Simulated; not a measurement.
## V_C (site 1) (−1) in a 108-atom cell of SiC (P6_3mc)

Aim: the structure, spin and electronic states of V_C (site 1) in SiC (P6_3mc) with charge −1. The model is a cell of 108 host atoms with 1 C taken out.

Method: plane-wave PAW DFT, r2SCAN; relaxation and single points of a defect supercell at fixed charge in a uniform background.

## Step 1: Starting point

The cell holds 107 atoms: 54 Si and 53 C. Its edges and angles: a = 9.375 Å, b = 9.375 Å, c = 15.334 Å, α = 90.0°, β = 90.0°, γ = 120.0°. It derives from SiC (space group P6_3mc). Nearest the centre at fractional (0.556, 0.444, 0.542): Si88 at 1.91 Å, Si100 at 1.91 Å, Si53 at 1.91 Å, Si51 at 1.92 Å, C47 at 3.12 Å, C94 at 3.12 Å, C11 at 3.12 Å, C106 at 3.12 Å. The cell carries charge −1.

Known beforehand: the electronic dielectric constant, (7.09, 7.09, 7.35), and the static one, (10.43, 10.43, 10.95), computed on the host (DFPT, PBEsol, on the r2SCAN cell), and a cell off the functional's own equilibrium shifts the ionic part.

The relaxed host is scaled by +1.5 % along all axes; the dielectric constants are those of the unstrained host.

The cell's shortest repeat is 9.4 Å.

The total moment is held at 1 μB.

## Step 2: Geometry, r2SCAN

Each atom starts 0.05 Å or so off its site in a random direction: a symmetric start keeps its symmetry, and would miss off-centre moves and Jahn–Teller distortions. Forces are taken at one point at (¼, ¼, ¼). The cell holds 1 electron more than the neutral one, with a uniform background that keeps it neutral on the whole. The electron count is odd, so at least one spin is unpaired; this run locks the moment at 1 μB.

qm1_M1.relax/input.yaml

```yaml
crystal:
  lattice:
    - [3.12484495, 0.0, 0.0]
    - [-1.56242248, 2.70619511, 0.0]
    - [0.0, 0.0, 15.33448237]
  atoms:
    - { symbol: Si, position: [0.33333333, 0.66666667, 0.8329854] }
    - { symbol: Si, position: [0.66666667, 0.33333333, 0.3329854] }
    - { symbol: Si, position: [0.66666667, 0.33333333, 0.66650102] }
    - { symbol: Si, position: [0.33333333, 0.66666667, 0.16650102] }
    - { symbol: Si, position: [0.0, 0.0, 0.49972248] }
    - { symbol: Si, position: [0.0, 0.0, 0.99972248] }
    - { symbol: C, position: [0.0, 0.0, 0.87436694] }
    - { symbol: C, position: [0.0, 0.0, 0.37436694] }
    - { symbol: C, position: [0.33333333, 0.66666667, 0.70799668] }
    - { symbol: C, position: [0.66666667, 0.33333333, 0.20799668] }
    - { symbol: C, position: [0.66666667, 0.33333333, 0.54152848] }
    - { symbol: C, position: [0.33333333, 0.66666667, 0.04152848] }
  supercell: [3, 3, 1]
  defects: [{ vacancy: 58 }]
total_charge: -1
basis:
  ecutwfc: 500
  xc_grid: 2
hamiltonian:
  xc: r2scan
  pseudopotentials: { kind: paw, paw: { folder: soft_1 } }
kpoints:
  mp_grid: { grid: [1, 1, 1], shift: [0.25, 0.25, 0.25] }
magnetization:
  spin_polarized: true
  initial_magnetization: 1
  spin_locking: { lock_magnetization: hard }
scf:
  occupations: { method: fixed }
  max_iter: 80
output:
  forces: true
  charged_corrections:
    epsilon: [7.09, 7.09, 7.35]
    static_epsilon: [10.43, 10.43, 10.95]
relax:
  f_tol: 0.02
  max_steps: 80
  random_displacement: { amplitude: 0.05, seed: 5800 }
checkpoint:
  write: "../qm1_M1.relax.run"
  compress: false
  write_wavefunctions: true
  write_every: 100000
```

Command:

```console
$ dft run input.yaml --threads 4 --pin off --max-ram 15073MiB --backend cpu --events-out ev --progress --plain --runs-dir out
```

Numbers of over 12 decimals in the logs are rounded to 6 here.

Log:

```text
[... repeated set-up lines and file paths are left out, and long positions are rounded to six places ...]
Warning: This run holds its total moment fixed (magnetization.spin_locking.lock_magnetization: hard) and mixes its density by anderson or broyden (scf.mixing.algorithm, typed or taken by auto). [...]
Engine: dft, aarch64-unknown-linux-gnu
Pseudopotentials: kind: paw
Pseudopotential: Si, paw, valence charge 4, recommended cutoff 500 eV (meta_gga), soft_1/Si.paw
Pseudopotential: C, paw, valence charge 4, recommended cutoff 500 eV (meta_gga), soft_1/C.paw
Functional definition: r2SCAN
  parameter k0 = 0.174
  parameter k1 = 0.065
  parameter a1 = 4.9479
  exchange = r2scan_x(k0 = k0, k1 = k1, a1 = a1)
  correlation = r2scan_c
Crystal: 107 atoms, lattice volume = 1167.076 Å³
Basis set: ecut = 500 eV, 29623 PW (Γ), exchange–correlation on 144×144×240 points (8 copies of the dense FFT grid, shifted against one another)
Bands: 322, of which v1, the nominal top of the filled ones, is band 215 counted from 1 (214 counted from 0)
Symmetry: 1 space group operations
k-points: 1
Non-local potential: Si, projectors of the file, l = 0: 2, l = 1: 2, l = 2: 1
Non-local potential: C, projectors of the file, l = 0: 2, l = 1: 2, l = 2: 1
PAW form: soft (Blöchl's): semilocal exchange-correlation on the pseudo side does not see the compensation charge
PAW frozen core: Si, regenerated for the run's functional (the file was generated under x = pbe(κ = 0.804, μ = 0.219515), c = pbe(β = 0.066725))
PAW frozen core: C, regenerated for the run's functional (the file was generated under x = pbe(κ = 0.804, μ = 0.219515), c = pbe(β = 0.066725))
PAW one-centre angular grid: Si, 302 points (default); XC on 160 Gauss nodes
PAW one-centre angular grid: C, 302 points (default); XC on 219 of its mesh's 2255 points in the sphere
Initial density: superposition of atomic densities (chi_scale 0.1, normalization cell)
Starting moments: Σ|m| = 1 μB on 107 of 107 sites
Initial wavefunctions: pseudopotential atomic-orbital guess
Functional: x = r2scan, c = r2scan; τ floored in thin density (d = 2e-4 eV/Å³)
SCF iter   1: F=—  HF=-47929.181517 eV  |F-HF|=—  |Δ(HF+E_count)|=         —  Δρ=6.69e-2 (↑6.66e-2 ↓6.69e-2)  dr2=2.66e2  dr2_τ=6.67e0  dr2_m=3.10e-2  M=1.000 μB ∫|m|=1.004 μB  β_m=1.20  ethr=3.10e-3  ⟨swp⟩=5.0  Hψ=2198  notcnv=0  defer=208
preconditioner: auto → Resta (q_TF=auto, 2.309 Å⁻¹)  ε∞=3.9  [insulator: Δε(μ)=0.162 eV  Ē_g=13.237 eV  n_scr=244 (ndim 8)  ℏωp=22.5 eV  f_vac=0.000  ε∞_Penn≈3.9]
spin=Collinear: Resta preconditioning applied to the charge; magnetization (m = ρ↑ − ρ↓) channel mixes plain (no charge-response kernel on spin).
SCF iter   2: F=—  HF=-47877.285444 eV  |F-HF|=—  |Δ(HF+E_count)|=    5.19e1  Δρ=3.85e-2 (↑3.85e-2 ↓3.84e-2)  dr2=8.43e1  dr2_τ=3.57e-1  dr2_m=3.87e-3  M=1.000 μB ∫|m|=1.185 μB  β_m=1.20  ethr=3.10e-3  ⟨swp⟩=3.0  Hψ=1104  notcnv=0  defer=210  κ⁻¹=1.0e0(r=1)
SCF iter   3: F=—  HF=-47862.525113 eV  |F-HF|=—  |Δ(HF+E_count)|=    1.48e1  Δρ=1.51e-2 (↑1.51e-2 ↓1.51e-2)  dr2=7.42e0  dr2_τ=3.20e-2  dr2_m=1.72e-3  M=1.000 μB ∫|m|=1.473 μB  β_m=1.20  ethr=3.10e-3  ⟨swp⟩=3.0  Hψ=996  notcnv=0  defer=208  κ⁻¹=5.9e-2(r=2)
SCF iter   4: F=—  HF=-47863.268660 eV  |F-HF|=—  |Δ(HF+E_count)|=   7.44e-1  Δρ=1.01e-2 (↑1.00e-2 ↓1.01e-2)  dr2=2.76e0  dr2_τ=1.38e-2  dr2_m=5.50e-3  M=1.000 μB ∫|m|=1.756 μB  β_m=1.20  ethr=1.73e-3  ⟨swp⟩=3.0  Hψ=900  notcnv=0  defer=211  κ⁻¹=3.9e-3(r=3)
SCF iter   5: F=—  HF=-47863.796438 eV  |F-HF|=—  |Δ(HF+E_count)|=   5.28e-1  Δρ=1.47e-3 (↑1.47e-3 ↓1.23e-3)  dr2=8.05e-2  dr2_τ=6.36e-4  dr2_m=2.54e-3  M=1.000 μB ∫|m|=2.385 μB  β_m=1.20  ethr=6.43e-4  ⟨swp⟩=3.0  Hψ=778  notcnv=0  defer=209  κ⁻¹=2.3e-4(r=4)
SCF iter   6: F=—  HF=-47863.823569 eV  |F-HF|=—  |Δ(HF+E_count)|=   2.71e-2  Δρ=8.16e-4 (↑8.16e-4 ↓7.72e-4)  dr2=2.42e-2  dr2_τ=1.12e-4  dr2_m=3.29e-4  M=1.000 μB ∫|m|=2.297 μB  β_m=1.20  ethr=1.88e-5  ⟨swp⟩=3.5  Hψ=833  notcnv=0  defer=211  κ⁻¹=1.6e-4(r=5)
SCF iter   7: F=—  HF=-47863.830105 eV  |F-HF|=—  |Δ(HF+E_count)|=   6.54e-3  Δρ=4.62e-4 (↑4.28e-4 ↓4.62e-4)  dr2=6.07e-3  dr2_τ=2.98e-5  dr2_m=2.07e-4  M=1.000 μB ∫|m|=2.258 μB  β_m=1.20  ethr=5.65e-6  ⟨swp⟩=3.0  Hψ=772  notcnv=0  defer=211  κ⁻¹=1.4e-5(r=6)
SCF iter   8: F=—  HF=-47863.835590 eV  |F-HF|=—  |Δ(HF+E_count)|=   5.48e-3  Δρ=2.52e-4 (↑2.12e-4 ↓2.52e-4)  dr2=1.29e-3  dr2_τ=8.51e-6  dr2_m=1.94e-4  M=1.000 μB ∫|m|=2.266 μB  β_m=1.20  ethr=1.41e-6  ⟨swp⟩=3.0  Hψ=1084  notcnv=0  defer=211  κ⁻¹=5.1e-6(r=7)
SCF iter   9: F=—  HF=-47863.840064 eV  |F-HF|=—  |Δ(HF+E_count)|=   4.47e-3  Δρ=1.95e-4 (↑1.45e-4 ↓1.95e-4)  dr2=5.70e-4  dr2_τ=3.42e-6  dr2_m=2.00e-4  M=1.000 μB ∫|m|=2.267 μB  β_m=1.20  ethr=3.00e-7  ⟨swp⟩=4.0  Hψ=1194  notcnv=0  defer=211  κ⁻¹=9.4e-7(r=8)
SCF iter  10: F=—  HF=-47863.844145 eV  |F-HF|=—  |Δ(HF+E_count)|=   4.08e-3  Δρ=1.87e-4 (↑1.32e-4 ↓1.87e-4)  dr2=4.78e-4  dr2_τ=2.71e-6  dr2_m=1.98e-4  M=1.000 μB ∫|m|=2.257 μB  β_m=1.20  ethr=1.33e-7  ⟨swp⟩=4.0  Hψ=1309  notcnv=0  defer=211  κ⁻¹=3.4e-7(r=8)
SCF iter  11: F=—  HF=-47863.846223 eV  |F-HF|=—  |Δ(HF+E_count)|=   2.08e-3  Δρ=1.83e-4 (↑1.32e-4 ↓1.83e-4)  dr2=4.70e-4  dr2_τ=2.58e-6  dr2_m=1.94e-4  M=1.000 μB ∫|m|=2.251 μB  β_m=1.20  ethr=1.11e-7  ⟨swp⟩=3.0  Hψ=894  notcnv=0  defer=211  κ⁻¹=6.5e-7(r=8)
SCF iter  12: F=—  HF=-47863.850107 eV  |F-HF|=—  |Δ(HF+E_count)|=   3.88e-3  Δρ=1.73e-4 (↑1.33e-4 ↓1.73e-4)  dr2=4.46e-4  dr2_τ=2.45e-6  dr2_m=1.77e-4  M=1.000 μB ∫|m|=2.238 μB  β_m=1.20  ethr=1.10e-7  ⟨swp⟩=4.0  Hψ=1201  notcnv=0  defer=211  κ⁻¹=3.2e-7(r=8)
SCF iter  13: F=—  HF=-47863.854376 eV  |F-HF|=—  |Δ(HF+E_count)|=   4.27e-3  Δρ=1.55e-4 (↑1.21e-4 ↓1.55e-4)  dr2=3.99e-4  dr2_τ=1.98e-6  dr2_m=1.37e-4  M=1.000 μB ∫|m|=2.216 μB  β_m=1.20  ethr=1.04e-7  ⟨swp⟩=4.0  Hψ=1217  notcnv=0  defer=211  κ⁻¹=2.3e-5(r=8)
SCF iter  14: F=—  HF=-47863.861762 eV  |F-HF|=—  |Δ(HF+E_count)|=   7.39e-3  Δρ=1.10e-4 (↑1.10e-4 ↓1.01e-4)  dr2=4.08e-4  dr2_τ=1.49e-6  dr2_m=6.09e-5  M=1.000 μB ∫|m|=2.181 μB  β_m=1.20  ethr=9.30e-8  ⟨swp⟩=5.5  Hψ=1746  notcnv=0  defer=211  κ⁻¹=5.6e-5(r=8)
SCF iter  15: F=—  HF=-47863.855699 eV  |F-HF|=—  |Δ(HF+E_count)|=   6.06e-3  Δρ=2.23e-4 (↑1.38e-4 ↓2.23e-4)  dr2=1.09e-3  dr2_τ=3.96e-6  dr2_m=2.41e-4  M=1.000 μB ∫|m|=2.175 μB  β_m=1.20  ethr=9.30e-8  ⟨swp⟩=5.5  Hψ=1729  notcnv=0  defer=211  κ⁻¹=2.0e-4(r=8)
SCF iter  16: F=—  HF=-47863.862709 eV  |F-HF|=—  |Δ(HF+E_count)|=   7.01e-3  Δρ=5.31e-5 (↑5.31e-5 ↓4.04e-5)  dr2=7.07e-5  dr2_τ=2.65e-7  dr2_m=1.09e-5  M=1.000 μB ∫|m|=2.156 μB  β_m=1.20  ethr=9.30e-8  ⟨swp⟩=5.0  Hψ=1650  notcnv=0  defer=211  κ⁻¹=1.4e-4(r=8)
[...]
SCF iter   1: F=—  HF=-47867.129837 eV  |F-HF|=—  |Δ(HF+E_count)|=         —  Δρ=3.16e-5 (↑3.16e-5 ↓3.03e-5)  dr2=4.22e-5  dr2_τ=8.33e-6  dr2_m=5.32e-7  M=1.000 μB ∫|m|=1.214 μB  β_m=1.20  ethr=1.14e-7  ⟨swp⟩=5.0  Hψ=1226  notcnv=0  defer=211
SCF iter   2: F=—  HF=-47867.129373 eV  |F-HF|=—  |Δ(HF+E_count)|=   4.64e-4  Δρ=2.33e-5 (↑2.33e-5 ↓2.27e-5)  dr2=2.29e-5  dr2_τ=2.58e-8  dr2_m=8.15e-8  M=1.000 μB ∫|m|=1.214 μB  β_m=1.20  ethr=9.84e-9  ⟨swp⟩=2.0  Hψ=981  notcnv=0  defer=202  κ⁻¹=1.0e0(r=1)
SCF iter   3: F=—  HF=-47867.129371 eV  |F-HF|=—  |Δ(HF+E_count)|=   2.31e-6  Δρ=1.16e-5 (↑1.13e-5 ↓1.16e-5)  dr2=5.29e-6  dr2_τ=1.02e-8  dr2_m=8.79e-9  M=1.000 μB ∫|m|=1.214 μB  β_m=1.20  ethr=5.35e-9  ⟨swp⟩=2.0  Hψ=764  notcnv=0  defer=202  κ⁻¹=2.7e-1(r=2)
SCF iter   4: F=—  HF=-47867.129371 eV  |F-HF|=—  |Δ(HF+E_count)|=   2.28e-8  Δρ=4.16e-6 (↑3.96e-6 ↓4.16e-6)  dr2=6.14e-7  dr2_τ=1.97e-9  dr2_m=1.47e-8  M=1.000 μB ∫|m|=1.214 μB  β_m=1.20  ethr=1.23e-9  ⟨swp⟩=2.0  Hψ=769  notcnv=0  defer=202  κ⁻¹=1.5e-2(r=3)
SCF iter   5: F=—  HF=-47867.129371 eV  |F-HF|=—  |Δ(HF+E_count)|=   2.63e-7  Δρ=1.65e-6 (↑1.58e-6 ↓1.65e-6)  dr2=9.91e-8  dr2_τ=3.49e-10  dr2_m=7.45e-10  M=1.000 μB ∫|m|=1.214 μB  β_m=1.20  ethr=2.33e-11  ⟨swp⟩=3.0  Hψ=2207  notcnv=0  κ⁻¹=1.1e-3(r=4)
SCF iter   6: F=-47867.129371 eV  HF=-47867.129371 eV  |F-HF|=7.24e-9  |Δ(HF+E_count)|=   2.84e-8  Δρ=7.34e-7 (↑7.08e-7 ↓7.34e-7)  dr2=1.63e-8  dr2_τ=7.24e-11  dr2_m=4.21e-10  M=1.000 μB ∫|m|=1.214 μB  ethr=2.31e-11  ⟨swp⟩=4.0  Hψ=1454  notcnv=0
SCF 26 converged in 6 iterations: F = -47867.129371 eV  dr2 = 1.63e-8
relax step  26: F+E_penalty+E_count = -47867.12937101 eV  Δ(F+E_penalty+E_count) = -9.450e-5 eV  max|allowed force component| = 9.792e-3 eV/Å  Δτ_max = 0.0024 Å  (6 SCF iters, accepted)
NSCF: frozen V_eff on 1 k-points
the band table was solved once a step of the walk had ended and its energy, with any forces and stress, was formed, with the checks that follow a solve (3356 applications of the Hamiltonian). They found nothing against the state; [...]
iter 1 solved again at ethr=3.78e-12 eV; its pass at ethr=3.10e-3 eV (dr2=1.62e-8 eV) is discarded
SCF iter   1: F=—  HF=-47867.129371 eV  |F-HF|=—  |Δ(HF+E_count)|=         —  Δρ=7.34e-7 (↑7.08e-7 ↓7.34e-7)  dr2=1.62e-8  dr2_τ=7.24e-11  dr2_m=4.19e-10  M=1.000 μB ∫|m|=1.214 μB  β_m=1.20  ethr=3.78e-12  ⟨swp⟩=1.0  Hψ=1792  notcnv=0
SCF iter   2: F=-47867.129371 eV  HF=-47867.129371 eV  |F-HF|=4.79e-9  |Δ(HF+E_count)|=   4.74e-9  Δρ=5.27e-7 (↑5.23e-7 ↓5.27e-7)  dr2=8.82e-9  dr2_τ=3.31e-11  dr2_m=3.49e-11  M=1.000 μB ∫|m|=1.214 μB  ethr=3.78e-12  ⟨swp⟩=3.0  Hψ=1084  notcnv=0
SCF 27 converged in 2 iterations: F = -47867.129371 eV  dr2 = 8.82e-9
NSCF: frozen V_eff on 1 k-points
the band table was solved once a step of the walk had ended and its energy, with any forces and stress, was formed, with the checks that follow a solve (2048 applications of the Hamiltonian). They found nothing against the state; [...]
SCF converged after 2 iterations
Stability not checked: this state was not tested for a lower state beside it, because the mixer in use, unlike msr1, does not test its closes by its own steps (another_mixer; see scf.mixing.algorithm and scf.lower_state_search)
Magnetization: 1.0000 μB (215.0000 up, 214.0000 down)
Absolute magnetization: 1.2189 μB (∫|ρ↑−ρ↓|, with the PAW one-centre terms)
Spin contamination: 0.0128 ħ² per cell (⟨S²⟩ above its minimum at these occupations)
Per-site moments (μB) at R_I (Å): [(8.851734939659475e-6, 0.786842), (0.000510775, 0.785515), (-9.578478944397698e-5, 0.782849), [... 104 left out ...]
Free energy (F): -47867.129371 eV
Harris-Foulkes:  -47867.129371 eV  (|F-HF|=4.79e-9)
Internal energy: -47867.129371 eV  (E = F + TS)
E sigma→0 (E₀):  -47867.129371 eV
Fermi energy:    10.448262 (↑ 10.448262, ↓ 10.104785) eV
--- Per-component energies (eV) ---
  E_band       = 1155.882208
  E_kinetic    = 6997.303953
  E_local      = -5301.817672  (includes V_loc(G=0)·N_el)
  E_nonlocal   = 2335.989000
  E_hartree    = 1782.251651
  E_xc         = -5392.539016
  E_vxc        = -6245.779239  (∫ρ·V_xc dr)
  E_paw        = -33362.117704  (= ΣΔE_a)
  E_vpaw       = -485.619239  (= ΣTr[D̂ρ^β])
  E_aug_tail   = 0.000824  (compensation charges beyond the density's cutoff)
  E_vtau       = 291.301256  (kinetic-family band-sum trace: ∫τ·v_τ [+ j·A + Jᵃ·Aᵃ] dr)
  E_ewald      = -14920.760003
  E_core_change = -5.440403  (= ΣΔE_core)
  E_smearing   = -0.000000  (= −TS)
  E_closure    = 0.000000  (closes the sum)
  E_deformation_potential = -17.186642  (in the stress; not in F)
  Σ components = -47867.129371   (vs F -47867.129371, Δ=0.00e0)
--- Forces (eV/Å), atoms counted from 1 ---
  atom   1  Si    -0.00040348    -0.00002330    -0.00124447
  atom   2  Si     0.00080451     0.00013021     0.00015547
  [... 8 atoms left out ...]
  atom  11  C     -0.00203898     0.00060141    -0.00010454
  [... 11 atoms left out ...]
  atom  23  C     -0.00305708     0.00125613     0.00064925
  [... 23 atoms left out ...]
  atom  47  C      0.00102646    -0.00019090    -0.00049811
  [... 3 atoms left out ...]
  atom  51  Si    -0.00018164    -0.00437209    -0.00102833
  [... 1 atom left out ...]
  atom  53  Si     0.00980297     0.00285831     0.00399886
  [... 16 atoms left out ...]
  atom  70  C      0.00004619     0.00039639    -0.00002191
  [... 17 atoms left out ...]
  atom  88  Si    -0.00391404     0.00207031     0.00060829
  [... 5 atoms left out ...]
  atom  94  C      0.00028966     0.00076920     0.00022621
  [... 5 atoms left out ...]
  atom 100  Si     0.00037388    -0.00458872    -0.00419394
  [... 5 atoms left out ...]
  atom 106  C      0.00061677    -0.00063716     0.00175048
  [... 1 atom left out ...]
  max |Σ_I F_I| component: 7.71e-2 eV/Å
--- Charged-cell corrections in eV (Makov–Payne, q = -1.000 e, ε = [10.430, 10.430, 10.950]) ---
  F (periodic)     = -47867.129371  (uncorrected; the corrections below are reported, never added to it)
  E_corr1          = +0.164062  (monopole, q²α_M/2ε̄L, of the cell on which ε is isotropic)
  F Makov-Payne    = -47866.965309  (F + E_corr1; no measured alignment; for a localised charge, not one spread in a band: unchecked)
  no potential alignment in this run, which stands beside a crystal: run the host's input off dft write-host-input, and read the two finished runs by dft place-levels (neither reads a slab, a wire or a sheet, whose cell leaves a vacuum)
--- Band table (eV) ---
  k-point 0 ↑: bands = ["-6.7399", "-6.4339", "-6.2875", "-6.2416", [... 314 left out ...] "17.1049", "17.1264", "17.1744", "17.1884"]
  k-point 0 ↓: bands = ["-6.7360", "-6.4268", "-6.2834", "-6.2369", [... 314 left out ...] "17.1245", "17.1373", "17.1851", "17.2006"]
--- Relaxed structure (26 steps of the walk, 21 accepted, 0 SCFs on fresh bases) ---
  F+E_penalty+E_count = -47867.12937101 eV   max|allowed force component| = 9.792e-3 eV/Å
  atoms:
    - { symbol: Si, position: [0.109219, 0.221406, 0.832598] }
    - { symbol: Si, position: [0.226196, 0.115132, 0.335657] }
    [... 8 atoms left out ...]
    - { symbol: C, position: [0.217721, 0.105648, 0.543092] }
    [... 11 atoms left out ...]
    - { symbol: C, position: [0.221470, 0.445118, 0.542860] }
    [... 23 atoms left out ...]
    - { symbol: C, position: [0.556537, 0.115652, 0.540920] }
    [... 3 atoms left out ...]
    - { symbol: Si, position: [0.529690, 0.437711, 0.657275] }
    [... 1 atom left out ...]
    - { symbol: Si, position: [0.343176, 0.332828, 0.515127] }
    [... 16 atoms left out ...]
    - { symbol: C, position: [0.557404, 0.776686, 0.541401] }
    [... 17 atoms left out ...]
    - { symbol: Si, position: [0.667996, 0.345034, 0.494607] }
    [... 5 atoms left out ...]
    - { symbol: C, position: [0.890353, 0.446310, 0.540378] }
    [... 5 atoms left out ...]
    - { symbol: Si, position: [0.675486, 0.660879, 0.501044] }
    [... 5 atoms left out ...]
    - { symbol: C, position: [0.895990, 0.783158, 0.540938] }
    [... 1 atom left out ...]
```

It took 28 min on 4 threads of Arm Neoverse V2, shared host; peak memory 5.4 GiB.

The steps of the relaxation (22 of 26):

```csv
step,energy less that of the first step (eV),largest force component (eV/Å)
1,0.0000,1.9823
2,-2.3034,1.0971
3,-2.8775,0.6781
5,-2.8802,1.0509
6,-3.0106,0.1786
7,-3.0356,0.2797
8,-3.0656,0.5043
9,-3.0993,0.4039
11,-3.1495,0.1329
12,-3.1562,0.0757
13,-3.1588,0.0695
14,-3.1620,0.0478
15,-3.1639,0.0408
16,-3.0600,0.7589
18,-3.2067,0.2363
19,-3.2304,0.4909
20,-3.0173,0.7003
21,-3.2179,0.6033
22,-3.2621,0.0828
24,-3.2657,0.0430
25,-3.2662,0.0281
26,-3.2663,0.0098
```

Relaxation steps 5, 16, 20, 21, 23 were tried and not accepted.

The atoms that moved most (Å, from the sites as typed, ahead of the random displacement, the mean shift of all atoms taken out):

```csv
atom,dx,dy,dz,length
Si53,0.100,-0.006,0.237,0.257
Si51,-0.206,-0.056,-0.141,0.255
Si88,-0.037,0.093,-0.078,0.127
Si100,0.115,-0.049,0.021,0.127
C92,-0.079,-0.040,-0.077,0.117
C56,0.055,0.031,0.088,0.109
C57,-0.071,0.011,0.031,0.079
C91,0.040,0.006,-0.060,0.072
```

The largest force component ends at 0.0098 eV/Å, within the tolerance of 0.02 eV/Å. The energy fell by 3.27 eV, counted from the randomly displaced start.

Neighbours of the ideal centre at the end:

```csv
atom,distance (Å)
Si53,1.772
Si51,1.788
Si88,1.865
Si100,1.867
C92,3.009
C56,3.029
C47,3.087
C70,3.106
C94,3.130
C23,3.135
C45,3.146
C103,3.159
```

[end of part 1 of 2]

[Logs are printed without paths, hosts, clocks, repeated set-up lines and the standing remarks that a program may print on its own settings, such as how far it seeks lower states.]

[Hosts, paths, dates, database ids (printed as entryN), source tags and the programs' standing remarks are cut or masked in the printed files.]

[A defect's name tells the site on which it was built; relaxed atoms can leave that site.]

[For some hosts the program warned that the k-mesh of the response run may be too coarse for force constants and the static dielectric constant; such warnings are not shown here.]
